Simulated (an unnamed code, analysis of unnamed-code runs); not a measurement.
# A hop of Cd in Cd2P3Cl (C2/c), charge −2, part 2 of 3

How high is the barrier when Cd changes place in Cd2P3Cl (C2/c)? The case: V_Cd hop (3.6 Å), charge −2, in a cell of 48 host atoms with 1 Cd taken out.

unnamed code; plane-wave PAW DFT, PBEsol; nudged elastic band between two relaxed defect structures at fixed charge in a uniform background.

So far: The structure; Relaxation of the start point, charge −2; Relaxation of the end point, charge −2.

### Step 4. Nudged elastic band, charge −2

5 movable images are laid between the ends on a pair-potential path, which keeps atoms from colliding in the first guess. Each image feels the true force across the path and a spring force along it. The highest image is set to climb to the top of the path.

This step: plane-wave PAW DFT, PBEsol; nudged elastic band between two relaxed defect structures at fixed charge in a uniform background.

qm2.neb/input.yaml

```yaml
crystal:
  lattice:
    - [-1.39544628, 8.97121943, 7.37661075]
    - [6.55766983, 0.0, 7.35792969]
    - [7.95311611, 8.97121943, -0.01868106]
  atoms:
    - { symbol: Cd, position: [0.33983489, 0.93856349, 0.30788339] }
    - { symbol: Cd, position: [0.35002621, 0.95184441, 0.79208238] }
    - { symbol: Cd, position: [0.8474167, 0.42502493, 0.3073025] }
    - { symbol: Cd, position: [0.84938456, 0.44254834, 0.80306043] }
    - { symbol: Cd, position: [0.05482691, 0.15490993, 0.09268468] }
    - { symbol: Cd, position: [0.05191433, 0.15607628, 0.59625833] }
    - { symbol: Cd, position: [0.54631086, 0.64519709, 0.1119039] }
    - { symbol: Cd, position: [0.55537497, 0.66601182, 0.58854148] }
    - { symbol: Cd, position: [0.15324332, 0.54771444, 0.2019381] }
    - { symbol: Cd, position: [0.15645949, 0.55270369, 0.68932883] }
    - { symbol: Cd, position: [0.64247905, 0.0742411, 0.19739655] }
    - { symbol: Cd, position: [0.64800931, 0.05790573, 0.69948897] }
    - { symbol: Cd, position: [0.4473672, 0.33845894, 0.91673405] }
    - { symbol: Cd, position: [0.94287767, 0.84414078, 0.40228811] }
    - { symbol: Cd, position: [0.94914588, 0.84120075, 0.90402188] }
    - { symbol: P, position: [0.2973697, 0.72972348, 0.15409887] }
    - { symbol: P, position: [0.30154847, 0.72801975, 0.65242638] }
    - { symbol: P, position: [0.80187782, 0.230962, 0.15551399] }
    - { symbol: P, position: [0.79969824, 0.23197507, 0.65113535] }
    - { symbol: P, position: [0.40269255, 0.05960376, 0.05344815] }
    - { symbol: P, position: [0.39182739, 0.089587, 0.54376129] }
    - { symbol: P, position: [0.90214556, 0.56418535, 0.05268878] }
    - { symbol: P, position: [0.90615047, 0.56296345, 0.5513727] }
    - { symbol: P, position: [0.19345017, 0.76352841, 0.35380619] }
    - { symbol: P, position: [0.20135463, 0.76689606, 0.84890625] }
    - { symbol: P, position: [0.68629228, 0.27656277, 0.34989194] }
    - { symbol: P, position: [0.70096662, 0.26714916, 0.84867766] }
    - { symbol: P, position: [0.10475117, 0.43007611, 0.45201715] }
    - { symbol: P, position: [0.09853977, 0.43385226, 0.94533181] }
    - { symbol: P, position: [0.58836599, 0.94834311, 0.44881432] }
    - { symbol: P, position: [0.60081197, 0.92683613, 0.95162558] }
    - { symbol: P, position: [0.27784776, 0.97139167, 0.02238098] }
    - { symbol: P, position: [0.27540563, 0.97340388, 0.52849774] }
    - { symbol: P, position: [0.77494834, 0.47360175, 0.02692107] }
    - { symbol: P, position: [0.77806698, 0.47625871, 0.52311681] }
    - { symbol: P, position: [0.24536597, 0.5152151, 0.46508193] }
    - { symbol: P, position: [0.22320329, 0.52352459, 0.9756749] }
    - { symbol: P, position: [0.72218026, 0.03366291, 0.4717702] }
    - { symbol: P, position: [0.72492504, 0.0235105, 0.97702092] }
    - { symbol: Cl, position: [0.06846609, 0.19900848, 0.29539603] }
    - { symbol: Cl, position: [0.04966736, 0.18564724, 0.81226799] }
    - { symbol: Cl, position: [0.55491798, 0.69892559, 0.30570782] }
    - { symbol: Cl, position: [0.55787357, 0.69749475, 0.79954629] }
    - { symbol: Cl, position: [0.44854035, 0.31478482, 0.16713546] }
    - { symbol: Cl, position: [0.4417249, 0.30208426, 0.7072096] }
    - { symbol: Cl, position: [0.9441964, 0.79594423, 0.19726789] }
    - { symbol: Cl, position: [0.94702001, 0.8090338, 0.69510547] }
total_charge: -2
basis:
  ecutwfc: 420
  xc_grid: 2
hamiltonian:
  xc: pbesol
kpoints:
  mp_grid: { grid: [1, 1, 1] }
scf:
  occupations: { method: fixed }
  max_iter: 80
output:
  forces: true
neb:
  images: 5
  f_tol: 0.03
  climbing: true
  initial_path: idpp
  max_iterations: 45
  order_check: false
  final_atoms:
    - { symbol: Cd, position: [0.35887492, 0.92458307, 0.30213283] }
    - { symbol: Cd, position: [0.35451736, 0.94048777, 0.79947072] }
    - { symbol: Cd, position: [0.8494549, 0.45054853, 0.2970151] }
[... 3 atom lines left out ...]
    - { symbol: Cd, position: [0.45581317, 0.35399063, 0.38696135] }
[... 3 atom lines left out ...]
    - { symbol: Cd, position: [0.66197798, 0.06056001, 0.19116921] }
[... 4 atom lines left out ...]
    - { symbol: P, position: [0.31528429, 0.72209617, 0.14941568] }
[... 1 atom line left out ...]
    - { symbol: P, position: [0.8085265, 0.23522999, 0.14537615] }
[... 2 atom lines left out ...]
    - { symbol: P, position: [0.40105636, 0.07205059, 0.54742962] }
[... 2 atom lines left out ...]
    - { symbol: P, position: [0.19978256, 0.76784604, 0.34367327] }
[... 1 atom line left out ...]
    - { symbol: P, position: [0.70472444, 0.26888327, 0.34516552] }
[... 7 atom lines left out ...]
    - { symbol: P, position: [0.7563762, 0.48358369, 0.03433883] }
[... 1 atom line left out ...]
    - { symbol: P, position: [0.22691792, 0.5252202, 0.47220567] }
[... 5 atom lines left out ...]
    - { symbol: Cl, position: [0.55236228, 0.68329349, 0.33277662] }
[... 1 atom line left out ...]
    - { symbol: Cl, position: [0.44722155, 0.30031478, 0.19322052] }
[... 2 atom lines left out ...]
    - { symbol: Cl, position: [0.95224411, 0.8133935, 0.68699848] }
```

The run is started by

```
$ dft run input.yaml --threads 4 --pin off --max-ram 7536MiB --backend cpu --events-out ev --progress --plain --runs-dir out
```

Numbers of over 12 decimals in the logs are rounded to 6 here.

Output:

```text
[...]
Warning: neb: disabling space-group detection — the band's intermediate images generally break the endpoint symmetry, so no spatial operation reduces the k-mesh or symmetrises the density, except that a semilocal band can use its path's symmetry ahead of [...]
[...]
parallel-image band execution: 4 concurrent image workers
NEB image 0
Crystal: 47 atoms, lattice volume = 1052.162 Å³
Basis set: ecut = 420 eV, 20537 PW (Γ), exchange–correlation on 160×144×162 points (8 copies of the dense FFT grid, shifted against one another)
Bands: 287, of which v1, the nominal top of the filled ones, is band 239 counted from 1 (238 counted from 0)
Symmetry: 1 space group operations
k-points: 1
[...]
SCF iter   1: F=—  HF=-149009.836719 eV  |F-HF|=—  |Δ(HF+E_count)|=         —  Δρ=2.15e-2  dr2=5.24e0  ethr=1.77e-3  ⟨swp⟩=6.0  Hψ=1005  notcnv=0  defer=46
[...]
SCF iter   9: F=-149008.137875 eV  HF=-149008.137875 eV  |F-HF|=2.79e-9  |Δ(HF+E_count)|=   3.96e-7  Δρ=2.68e-6  dr2=9.10e-8  ethr=2.09e-11  ⟨swp⟩=4.0  Hψ=1091  notcnv=0
SCF 1 converged in 9 iterations: F = -149008.137875 eV  dr2 = 9.10e-8
[...]
NSCF: frozen V_eff on 1 k-points
NEB image 6
SCF iter   1: F=—  HF=-149009.837161 eV  |F-HF|=—  |Δ(HF+E_count)|=         —  Δρ=2.15e-2  dr2=5.24e0  ethr=1.77e-3  ⟨swp⟩=6.0  Hψ=1004  notcnv=0  defer=46
[...]
SCF iter   9: F=-149008.138128 eV  HF=-149008.138128 eV  |F-HF|=2.56e-9  |Δ(HF+E_count)|=   3.03e-7  Δρ=2.53e-6  dr2=8.80e-8  ethr=2.09e-11  ⟨swp⟩=4.0  Hψ=1087  notcnv=0
SCF 2 converged in 9 iterations: F = -149008.138128 eV  dr2 = 8.80e-8
[...]
NEB end point (image 0): max|allowed force component| = 6.481e-3 eV/Å (the criterion of neb.relax_end_points is 1.000e-2)
NEB end point (image 6): max|allowed force component| = 5.207e-3 eV/Å (the criterion of neb.relax_end_points is 1.000e-2)
NEB image 1
SCF iter   1: F=—  HF=-149009.609355 eV  |F-HF|=—  |Δ(HF+E_count)|=         —  Δρ=2.15e-2  dr2=5.18e0  ethr=1.77e-3  ⟨swp⟩=6.0  Hψ=1002  notcnv=0  defer=46
[...]
SCF iter   9: F=-149007.921467 eV  HF=-149007.921467 eV  |F-HF|=1.70e-8  |Δ(HF+E_count)|=   3.42e-7  Δρ=2.54e-6  dr2=8.15e-8  ethr=2.09e-11  ⟨swp⟩=4.0  Hψ=1161  notcnv=0
SCF 3 converged in 9 iterations: F = -149007.921467 eV  dr2 = 8.15e-8
NEB image 2
SCF iter   1: F=—  HF=-149009.385960 eV  |F-HF|=—  |Δ(HF+E_count)|=         —  Δρ=2.15e-2  dr2=5.14e0  ethr=1.77e-3  ⟨swp⟩=6.0  Hψ=1003  notcnv=0  defer=45
[...]
SCF iter   9: F=-149007.704803 eV  HF=-149007.704803 eV  |F-HF|=6.11e-9  |Δ(HF+E_count)|=   3.12e-7  Δρ=2.00e-6  dr2=5.79e-8  ethr=2.09e-11  ⟨swp⟩=3.0  Hψ=1087  notcnv=0
SCF 4 converged in 9 iterations: F = -149007.704803 eV  dr2 = 5.79e-8
NEB image 3
SCF iter   1: F=—  HF=-149009.383427 eV  |F-HF|=—  |Δ(HF+E_count)|=         —  Δρ=2.15e-2  dr2=5.13e0  ethr=1.77e-3  ⟨swp⟩=6.0  Hψ=995  notcnv=0  defer=45
[...]
SCF iter   9: F=-149007.700849 eV  HF=-149007.700849 eV  |F-HF|=7.39e-9  |Δ(HF+E_count)|=   3.50e-7  Δρ=1.83e-6  dr2=5.76e-8  ethr=2.09e-11  ⟨swp⟩=3.0  Hψ=1089  notcnv=0
SCF 5 converged in 9 iterations: F = -149007.700849 eV  dr2 = 5.76e-8
NEB image 4
SCF iter   1: F=—  HF=-149009.464601 eV  |F-HF|=—  |Δ(HF+E_count)|=         —  Δρ=2.15e-2  dr2=5.13e0  ethr=1.77e-3  ⟨swp⟩=6.0  Hψ=1003  notcnv=0  defer=45
[...]
SCF iter   9: F=-149007.785047 eV  HF=-149007.785047 eV  |F-HF|=8.91e-9  |Δ(HF+E_count)|=   3.29e-7  Δρ=1.94e-6  dr2=5.73e-8  ethr=2.09e-11  ⟨swp⟩=3.0  Hψ=1093  notcnv=0
SCF 6 converged in 9 iterations: F = -149007.785047 eV  dr2 = 5.73e-8
NEB image 5
SCF iter   1: F=—  HF=-149009.645983 eV  |F-HF|=—  |Δ(HF+E_count)|=         —  Δρ=2.15e-2  dr2=5.17e0  ethr=1.77e-3  ⟨swp⟩=6.0  Hψ=1002  notcnv=0  defer=46
[...]
SCF iter   9: F=-149007.959180 eV  HF=-149007.959180 eV  |F-HF|=2.85e-9  |Δ(HF+E_count)|=   2.82e-7  Δρ=2.26e-6  dr2=6.55e-8  ethr=2.09e-11  ⟨swp⟩=3.0  Hψ=1121  notcnv=0
SCF 7 converged in 9 iterations: F = -149007.959180 eV  dr2 = 6.55e-8
NEB iter   1: max|band force component| = 1.108e0 eV/Å  barrier→ = 0.4370 eV  barrier← = 0.4373 eV  Δτ_max = 0.2000 Å  (63 SCF iters)
NEB image 1
[...]
iter 1 solved again at ethr=6.59e-5 eV; its pass at ethr=3.10e-3 eV (dr2=3.15e-1 eV) is discarded
[...]
SCF iter   8: F=-149008.032148 eV  HF=-149008.032149 eV  |F-HF|=1.22e-8  |Δ(HF+E_count)|=   3.45e-7  Δρ=2.27e-6  dr2=9.41e-8  ethr=2.09e-11  ⟨swp⟩=5.0  Hψ=998  notcnv=0
SCF 8 converged in 8 iterations: F = -149008.032148 eV  dr2 = 9.41e-8
NEB image 2
[...]
SCF iter   9: F=-149007.996098 eV  HF=-149007.996098 eV  |F-HF|=8.61e-9  |Δ(HF+E_count)|=   7.36e-8  Δρ=1.22e-6  dr2=2.46e-8  ethr=2.09e-11  ⟨swp⟩=5.0  Hψ=867  notcnv=0
SCF 9 converged in 9 iterations: F = -149007.996098 eV  dr2 = 2.46e-8
NEB image 3
[...]
SCF iter   9: F=-149008.053148 eV  HF=-149008.053148 eV  |F-HF|=4.16e-9  |Δ(HF+E_count)|=   1.18e-7  Δρ=1.07e-6  dr2=2.44e-8  ethr=2.09e-11  ⟨swp⟩=5.0  Hψ=876  notcnv=0
SCF 10 converged in 9 iterations: F = -149008.053148 eV  dr2 = 2.44e-8
NEB image 4
[...]
SCF iter   9: F=-149008.052129 eV  HF=-149008.052129 eV  |F-HF|=2.33e-10  |Δ(HF+E_count)|=   6.79e-8  Δρ=9.44e-7  dr2=1.37e-8  ethr=2.09e-11  ⟨swp⟩=5.0  Hψ=866  notcnv=0
SCF 11 converged in 9 iterations: F = -149008.052129 eV  dr2 = 1.37e-8
NEB image 5
[...]
SCF iter   8: F=-149008.064865 eV  HF=-149008.064865 eV  |F-HF|=8.47e-9  |Δ(HF+E_count)|=   1.87e-7  Δρ=1.62e-6  dr2=5.34e-8  ethr=2.09e-11  ⟨swp⟩=5.0  Hψ=909  notcnv=0
SCF 12 converged in 8 iterations: F = -149008.064865 eV  dr2 = 5.34e-8
NEB iter   2: max|band force component| = 5.272e-1 eV/Å  barrier→ = 0.1418 eV  barrier← = 0.1420 eV  Δτ_max = 0.1351 Å  (43 SCF iters)
NEB image 1
[...]
SCF iter   8: F=-149008.085686 eV  HF=-149008.085686 eV  |F-HF|=8.44e-9  |Δ(HF+E_count)|=   6.80e-8  Δρ=9.98e-7  dr2=2.43e-8  ethr=2.09e-11  ⟨swp⟩=5.0  Hψ=860  notcnv=0
SCF 13 converged in 8 iterations: F = -149008.085686 eV  dr2 = 2.43e-8
NEB image 2
[...]
SCF iter   8: F=-149008.093793 eV  HF=-149008.093793 eV  |F-HF|=4.83e-9  |Δ(HF+E_count)|=   9.62e-8  Δρ=1.02e-6  dr2=2.67e-8  ethr=2.09e-11  ⟨swp⟩=4.0  Hψ=855  notcnv=0
SCF 14 converged in 8 iterations: F = -149008.093793 eV  dr2 = 2.67e-8
NEB image 3
[...]
SCF iter   7: F=-149008.092269 eV  HF=-149008.092269 eV  |F-HF|=2.10e-8  |Δ(HF+E_count)|=   5.88e-8  Δρ=1.41e-6  dr2=3.60e-8  ethr=2.09e-11  ⟨swp⟩=5.0  Hψ=909  notcnv=0
SCF 17 converged in 7 iterations: F = -149008.092269 eV  dr2 = 3.60e-8
NEB iter   3: max|band force component| = 1.039e-1 eV/Å  barrier→ = 0.0522 eV  barrier← = 0.0524 eV  CI = image 1  Δτ_max = 0.1097 Å  (38 SCF iters)
[...]
NEB iter   4: max|band force component| = 5.601e-2 eV/Å  barrier→ = 0.0497 eV  barrier← = 0.0500 eV  CI = image 1  Δτ_max = 0.0646 Å  (35 SCF iters)
[...]
NEB iter   5: max|band force component| = 5.502e-2 eV/Å  barrier→ = 0.0467 eV  barrier← = 0.0470 eV  CI = image 1  Δτ_max = 0.0496 Å  (32 SCF iters)
NEB image 1
[...]
SCF iter   7: F=-149008.091918 eV  HF=-149008.091918 eV  |F-HF|=2.53e-9  |Δ(HF+E_count)|=   7.89e-9  Δρ=8.16e-7  dr2=1.01e-8  ethr=2.09e-11  ⟨swp⟩=4.0  Hψ=854  notcnv=0
SCF 28 converged in 7 iterations: F = -149008.091918 eV  dr2 = 1.01e-8
NEB image 2
[...]
SCF iter   6: F=-149008.124172 eV  HF=-149008.124172 eV  |F-HF|=4.22e-9  |Δ(HF+E_count)|=   1.01e-7  Δρ=2.12e-6  dr2=7.57e-8  ethr=2.09e-11  ⟨swp⟩=5.0  Hψ=911  notcnv=0
SCF 29 converged in 6 iterations: F = -149008.124172 eV  dr2 = 7.57e-8
NEB image 3
[...]
SCF iter   6: F=-149008.154682 eV  HF=-149008.154682 eV  |F-HF|=9.92e-9  |Δ(HF+E_count)|=   6.34e-8  Δρ=2.12e-6  dr2=5.96e-8  ethr=2.09e-11  ⟨swp⟩=5.0  Hψ=909  notcnv=0
SCF 30 converged in 6 iterations: F = -149008.154682 eV  dr2 = 5.96e-8
NEB image 4
[...]
SCF iter   6: F=-149008.106203 eV  HF=-149008.106203 eV  |F-HF|=9.63e-9  |Δ(HF+E_count)|=   5.58e-8  Δρ=1.91e-6  dr2=4.44e-8  ethr=2.09e-11  ⟨swp⟩=5.0  Hψ=900  notcnv=0
SCF 31 converged in 6 iterations: F = -149008.106203 eV  dr2 = 4.44e-8
NEB image 5
[...]
SCF iter   6: F=-149008.101134 eV  HF=-149008.101134 eV  |F-HF|=6.11e-9  |Δ(HF+E_count)|=   5.36e-8  Δρ=1.59e-6  dr2=2.98e-8  ethr=2.09e-11  ⟨swp⟩=5.0  Hψ=897  notcnv=0
SCF 32 converged in 6 iterations: F = -149008.101134 eV  dr2 = 2.98e-8
NEB image 2
[...]
NEB image 3
[...]
NEB image 4
[...]
NEB image 5
[...]
NEB image 1
[...]
the band table was solved once a step of the walk had ended and its energy, with any forces and stress, was formed, with the checks that follow a solve (1154 applications of the Hamiltonian). They found nothing against the state; [...]
NEB iter   6: max|band force component| = 2.591e-2 eV/Å  barrier→ = 0.0460 eV  barrier← = 0.0462 eV  CI = image 1  Δτ_max = 0.0000 Å  (31 SCF iters)
SCF converged after 7 iterations
Free energy (F): -149008.091918 eV
[...]
Internal energy: -149008.091918 eV  (E = F + TS)
E sigma→0 (E₀):  -149008.091918 eV
Fermi energy:    7.325732 eV
[...]
--- Forces (eV/Å), atoms counted from 1 ---
  atom   1  Cd     0.00062419     0.00387646    -0.00366734
  atom   2  Cd    -0.00133796    -0.00107339    -0.00176993
  [... 4 atoms left out ...]
  atom   7  Cd     0.00251823    -0.00092944     0.02143330
  [... 3 atoms left out ...]
  atom  11  Cd    -0.00556278     0.00067576     0.01180230
  [... 4 atoms left out ...]
  atom  16  P     -0.01263339    -0.00208866     0.01013999
  [... 1 atom left out ...]
  atom  18  P     -0.00012862    -0.00777927     0.00231541
  [... 5 atoms left out ...]
  atom  24  P      0.00272257     0.00351356    -0.00328817
  [... 1 atom left out ...]
  atom  26  P      0.00562073     0.00111396    -0.01144335
  [... 7 atoms left out ...]
  atom  34  P      0.00960267     0.00667146    -0.00489761
  [... 1 atom left out ...]
  atom  36  P      0.00056685    -0.00849862    -0.00621201
  [... 5 atoms left out ...]
  atom  42  Cl    -0.00492528     0.02017601    -0.00246467
  [... 1 atom left out ...]
  atom  44  Cl    -0.00381839    -0.00965859    -0.02286122
  [... 3 atoms left out ...]
  max |Σ_I F_I| component: 1.64e-5 eV/Å
--- Band table (eV) ---
[...]
this run last wrote the band of iteration 6 to <dir>
--- NEB band (7 images, 6 band iterations, 242 SCF iterations) ---
  forward barrier  = 0.045957 eV
  backward barrier = 0.046210 eV
  climbing image's point = of an order that was not read
  energies are F+E_penalty+E_count in eV, relative to image 0
  image     s (Å)  Δ vs image 0  max|band force component| (eV/Å)
      0    0.0000      0.000000                                 —
  *   1    0.8057      0.045957                          2.203e-2
      2    1.4037      0.013703                          2.112e-2
      3    2.0018     -0.016807                          2.591e-2
      4    2.6000      0.031672                          1.905e-2
      5    3.1983      0.036740                          1.163e-2
      6    3.7967     -0.000253                                 —
  climbing-image geometry (image 1):
  cell:  # Å, volume = 1052.1621 Å³
    - [-1.39544628, 8.97121943, 7.37661075]
    - [6.55766983, 0.0, 7.35792969]
    - [7.95311611, 8.97121943, -0.01868106]
  atoms:
    - { symbol: Cd, position: [0.340693, 0.935786, 0.308842] }
    - { symbol: Cd, position: [0.354183, 0.948475, 0.791368] }
    - { symbol: Cd, position: [0.852071, 0.425949, 0.305060] }
    - { symbol: Cd, position: [0.844459, 0.445108, 0.805203] }
    - { symbol: Cd, position: [0.061931, 0.156294, 0.087224] }
    - { symbol: Cd, position: [0.050457, 0.156538, 0.597623] }
    - { symbol: Cd, position: [0.524488, 0.582436, 0.159874] }
    - { symbol: Cd, position: [0.557144, 0.668036, 0.583734] }
    - { symbol: Cd, position: [0.144537, 0.555686, 0.202203] }
    - { symbol: Cd, position: [0.159058, 0.551748, 0.688007] }
    - { symbol: Cd, position: [0.650203, 0.071450, 0.194069] }
    - { symbol: Cd, position: [0.647154, 0.051798, 0.706301] }
    - { symbol: Cd, position: [0.445061, 0.333486, 0.917058] }
    - { symbol: Cd, position: [0.937331, 0.845024, 0.409529] }
    - { symbol: Cd, position: [0.951476, 0.844293, 0.901866] }
    - { symbol: P, position: [0.290605, 0.731754, 0.157498] }
    - { symbol: P, position: [0.302749, 0.727433, 0.652170] }
    - { symbol: P, position: [0.809561, 0.228024, 0.152188] }
    - { symbol: P, position: [0.798512, 0.232227, 0.650796] }
    - { symbol: P, position: [0.411800, 0.051271, 0.054171] }
    - { symbol: P, position: [0.390306, 0.089532, 0.543957] }
    - { symbol: P, position: [0.899476, 0.567646, 0.052394] }
    - { symbol: P, position: [0.905575, 0.562647, 0.552559] }
    - { symbol: P, position: [0.188049, 0.768146, 0.355457] }
    - { symbol: P, position: [0.203541, 0.765665, 0.848839] }
    - { symbol: P, position: [0.692738, 0.277062, 0.344979] }
    - { symbol: P, position: [0.699159, 0.269334, 0.847618] }
    - { symbol: P, position: [0.104291, 0.431171, 0.451038] }
    - { symbol: P, position: [0.095858, 0.437271, 0.944650] }
    - { symbol: P, position: [0.587428, 0.951320, 0.446921] }
    - { symbol: P, position: [0.608261, 0.913011, 0.956385] }
    - { symbol: P, position: [0.283605, 0.970392, 0.020797] }
    - { symbol: P, position: [0.273963, 0.973112, 0.529137] }
    - { symbol: P, position: [0.772028, 0.473091, 0.029824] }
    - { symbol: P, position: [0.779134, 0.476203, 0.521835] }
    - { symbol: P, position: [0.245283, 0.518885, 0.461937] }
    - { symbol: P, position: [0.221856, 0.522466, 0.977306] }
    - { symbol: P, position: [0.718204, 0.036070, 0.474645] }
    - { symbol: P, position: [0.726314, 0.025049, 0.974271] }
    - { symbol: Cl, position: [0.073410, 0.200517, 0.291080] }
    - { symbol: Cl, position: [0.048850, 0.186308, 0.812047] }
    - { symbol: Cl, position: [0.546425, 0.687889, 0.316462] }
    - { symbol: Cl, position: [0.562344, 0.698417, 0.793698] }
    - { symbol: Cl, position: [0.461887, 0.331100, 0.161728] }
    - { symbol: Cl, position: [0.438018, 0.298220, 0.710757] }
    - { symbol: Cl, position: [0.936168, 0.799139, 0.202612] }
    - { symbol: Cl, position: [0.950328, 0.811185, 0.692181] }
```

Run time: 5.5 min. Hardware: 4 threads of Arm Neoverse V1, shared host; peak memory 4.1 GiB; 15 min of CPU time.

In the SCF lines HF is the Harris–Foulkes energy and dr2 the Hartree energy of the density residual, in eV; the loop may stop once dr2 is under the threshold and the program's other checks hold. Hψ counts applications of the Hamiltonian.

The path, image by image:

```tsv
image	path (Å)	energy (eV)	Cd7: x, y, z (Å)
0	0.000	0.0000	4.359, 5.905, 8.775
1	0.806	0.0460	4.359, 6.140, 8.151
2	1.404	0.0137	4.455, 6.452, 7.710
3	2.002	-0.0168	4.578, 6.787, 7.292
4	2.600	0.0317	4.696, 7.117, 6.873
5	3.198	0.0367	4.772, 7.411, 6.401
6	3.797	-0.0003	4.763, 7.561, 5.960
```

This step gave:

- free energy: -149008.0919 eV
- barrier forward: 0.04596 eV
- barrier backward: 0.04621 eV
- end less start: -2.53e-4 eV
- hop length: 3.291 Å

Track of the atom that was set to move:

```tsv
image	x (Å)	y (Å)	z (Å)	nearest neighbour	distance (Å)
0	4.359	5.905	8.775	P	2.517
1	4.359	6.14	8.151	P	2.557
2	4.455	6.452	7.71	P	2.649
3	4.578	6.787	7.292	Cl	2.694
4	4.696	7.117	6.873	P	2.61
5	4.772	7.411	6.401	P	2.539
6	4.763	7.561	5.96	P	2.518
```

The band met its tolerance of 0.03 eV/Å after 6 iterations, with image 1 on top (the start counts as 0). Cd7, which moves farthest between the ends, has 3 P at 2.52 to 2.70 Å and 1 Cl at 2.65 Å nearest at the start and 2 P at 2.56 Å and 2 Cl at 2.66 to 2.83 Å at the top. The path has 2 maxima, and only the highest was climbed. An image after the top lies under the end, so a lower structure than the end lies on the path.

(Part 2 of 3 ends here.)

[Logs are printed without paths, hosts, clocks, repeated set-up lines and the standing remarks that a program may print on its own settings, such as how far it seeks lower states.]

[Hosts, paths, dates, database ids (printed as entryN), source tags and the programs' standing remarks are cut or masked in the printed files.]
